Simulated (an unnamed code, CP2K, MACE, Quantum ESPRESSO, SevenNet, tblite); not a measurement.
**BPO4 (I-4) (96 atoms) under volume change, by several methods**

How stiff is BPO4 (I-4) (96 atoms) under an even change of volume, and do other programs and learned potentials give the same pressure and slope as plane waves?

The results are calculated values.

The database entry behind the starting cell is an old determination (1934), so it need not match the best structure at ambient conditions.

## Step 1: The cell

The cell holds 96 atoms (16 B, 16 P and 64 O), with edges of 8.66, 8.66 and 13.28 Å. Recipe: BPO4, space group I-4, structure from the Crystallography Open Database, 2 x 2 x 2 conventional cells; every coordinate displaced by a Gaussian of 0.01 Å. Then the atoms were relaxed with SevenNet 0 in the fixed cell.

Bonds by pair of elements; cutoffs follow the first minimum of g(r), held within bounds set by covalent radii, and pairs that aren't listed don't count as bonded:

```tsv
pair A-B	cutoff (Å)	bonds	mean length (Å)	spread (Å)	shortest (Å)	B about A	A about B
O-B	1.83	64	1.47	0.001	1.46	1	4
O-P	1.93	64	1.54	0	1.54	1	4
```

## Step 2: The reference input

Quantum ESPRESSO 7.5: Kohn-Sham DFT, PBE, SSSP efficiency 1.3.0 pseudopotentials, plane waves. Its input, pw.in, for the unchanged cell:

```
&control
  calculation = 'scf'
  pseudo_dir = './pseudo'
  outdir = './tmp'
  disk_io = 'none'
  tprnfor = .true.
  tstress = .true.
/
&system
  ibrav = 0
  nat = 96
  ntyp = 3
  ecutwfc = 60
  ecutrho = 480
  nosym = .true.
  occupations = 'smearing'
  smearing = 'fd'
  degauss = 0.003675
/
&electrons
  conv_thr = 4.8e-07
  electron_maxstep = 100
  mixing_beta = 0.4
  mixing_mode = 'plain'
  diagonalization = 'david'
/
ATOMIC_SPECIES
B 10.810 B.upf
P 30.974 P.upf
O 15.999 O.upf
CELL_PARAMETERS angstrom
8.66400 0.00000 0.00000
0.00000 8.66400 0.00000
0.00000 0.00000 13.28000
ATOMIC_POSITIONS crystal
B 0.00022 0.25057 0.12489
B 0.24993 0.99952 0.37487
P 0.99992 0.00051 0.99970
P 0.25015 0.24938 0.24999
[... 90 atom lines left out ...]
O 0.87915 0.67732 0.68650
O 0.62008 0.82336 0.68646
K_POINTS gamma
```

```console
$ OMP_NUM_THREADS=1 mpirun -np 2 pw.x -in pw.in > output.txt
```

Elapsed: 4.8 min, on 2 MPI ranks of Arm Neoverse V1, shared host; peak memory 3 GiB; 9.6 min of CPU time.

It converged with an r.m.s. force component of 0.13 eV/Å and a pressure of 4.5 GPa.

## Step 3: Programs and settings

Every level solves the same cells as single points. CPU time is summed over a level's finished runs, on a host shared with the other runs, so it is rough; the force column is the median over cells of the r.m.s. difference of force components from the reference.

| level | basis or training data | k-points | runs finished | CPU time | peak memory (GiB) | force difference (meV/Å) |
| --- | --- | --- | --- | --- | --- | --- |
| QE, PBE | plane waves, SSSP efficiency, 60/480 Ry | Γ | 3 of 3 | 28 min | 3.1 | reference |
| CP2K double zeta, PBE | DZVP-UZH, GTH-PBE potentials, 600 Ry | Γ | 3 of 3 | - | - | 93 |
| tblite GFN1-xTB | tight binding with its own dispersion term | Γ | 3 of 3 | - | - | 211 |
| MACE MPA-0 medium | trained on PBE(+U) plane-wave data | - | 3 of 3 | - | - | 130 |
| SevenNet 0 | trained on PBE(+U) plane-wave data | - | 3 of 3 | - | - | 126 |

The reference's own r.m.s. force component runs from 126 to 345 meV/Å over these cells. SevenNet 0 relaxed the atoms, so in the cells that it relaxed its own forces are small, and its entry isn't an independent test there.

## Step 4: Pressure against volume

The cell is scaled evenly with fractional positions held. The unchanged volume is 10.384 Å³ an atom. Pressures in GPa:

```tsv
level	-3 %	0	+3 %
QE, PBE	11.80	4.48	-1.81
CP2K double zeta, PBE	12.18	4.92	-1.29
tblite GFN1-xTB	14.06	6.23	-0.48
MACE MPA-0 medium	10.07	3.08	-2.87
SevenNet 0	10.20	3.25	-2.66
```

Energy less that of the unchanged cell at the same level, in meV an atom:

```tsv
level	-3 %	+3 %
QE, PBE	16.46	-3.42
CP2K double zeta, PBE	16.44	-4.07
tblite GFN1-xTB	19.53	-5.42
MACE MPA-0 medium	12.60	-0.05
SevenNet 0	12.88	-0.43
```

## Step 5: Moduli

From the three volumes nearest the unchanged one: B from the slope of pressure against ln V and from the curvature of the energy, the pressure that the slope of the energy implies, and the volume change at which the printed pressure crosses zero (a dash if it doesn't within the range).

```tsv
level	B from pressures (GPa)	B from energies (GPa)	printed pressure (GPa)	pressure from energies (GPa)	zero pressure at (%)
QE, PBE	226.8	223.4	4.48	5.11	+2.1
CP2K double zeta, PBE	224.5	212.1	4.92	5.28	+2.4
tblite GFN1-xTB	242.5	241.9	6.23	6.42	+2.8
MACE MPA-0 medium	215.8	215.2	3.08	3.25	+1.5
SevenNet 0	214.4	213.4	3.25	3.43	+1.6
```

As a check by hand on the reference: from -3 to +3 % the pressure falls by 13.61 GPa while ln V grows by 0.0600, a ratio of 226.8 GPa.

Gap between the highest filled and the lowest empty level on the runs' k-points, in eV:

```tsv
level	-3 %	0	+3 %
QE, PBE	7.79	7.49	7.20
CP2K double zeta, PBE	7.95	7.61	7.27
```

## Step 6: Outcome

The plane-wave reference (PBE) gives a bulk modulus of 226.8 GPa from its pressures, at a volume where its pressure is 4.48 GPa; that pressure crosses zero at +2.1 %. Other programs at PBE: CP2K double zeta, PBE 224.5 GPa (-1 %); its pressure lies +0.44 GPa from the reference's. Learned potentials: MACE MPA-0 medium 215.8 GPa (-5 %) and SevenNet 0 214.4 GPa (-5 %); their pressures lie -1.40 to -1.23 GPa from the reference's.

Tight binding: tblite GFN1-xTB 242.5 GPa (+7 %); its pressure lies +1.75 GPa from the reference's. The moduli are read at one volume but at unlike pressures, and a cell under tension is as a rule softer than one under compression. All slopes lie within 7 % of the reference's, while the pressures at one volume spread over 3.2 GPa, so the levels would settle at unlike volumes. Moduli from the energies run from 212 to 242 GPa, within 10 % of those from pressures. The reference's gap falls as the cell grows, from 7.79 eV at -3 % to 7.20 eV at +3 %.

**Limits.** Atoms are held in fractional coordinates, so these moduli are upper bounds to relaxed ones. Three points at finite strain give rough moduli, at the given volume rather than at zero pressure. Pressures at a fixed plane-wave cutoff or in a small atom-centred basis hold some basis error. The reference samples only Γ, in a cell whose shortest periodic width is 9 Å. The reference isn't exact: its cutoffs and mesh weren't converged further here, and in our tests on small cells the SSSP efficiency potentials stood apart from two norm-conserving sets for C–F bonds most, for P–O and Y–O bonds less. The learned potentials mimic data converged in k, so the sampling error of the reference's coarse mesh counts against them here, while programs on the same mesh share it. Where levels are smeared, the DFT runs use Fermi–Dirac occupations at 580 K (0.05 eV), and energies are free energies.

[Logs are printed without paths, hosts, clocks, repeated set-up lines and the standing remarks that a program may print on its own settings, such as how far it seeks lower states.]

[Hosts, paths, dates, database ids (printed as entryN), source tags and the programs' standing remarks are cut or masked in the printed files.]
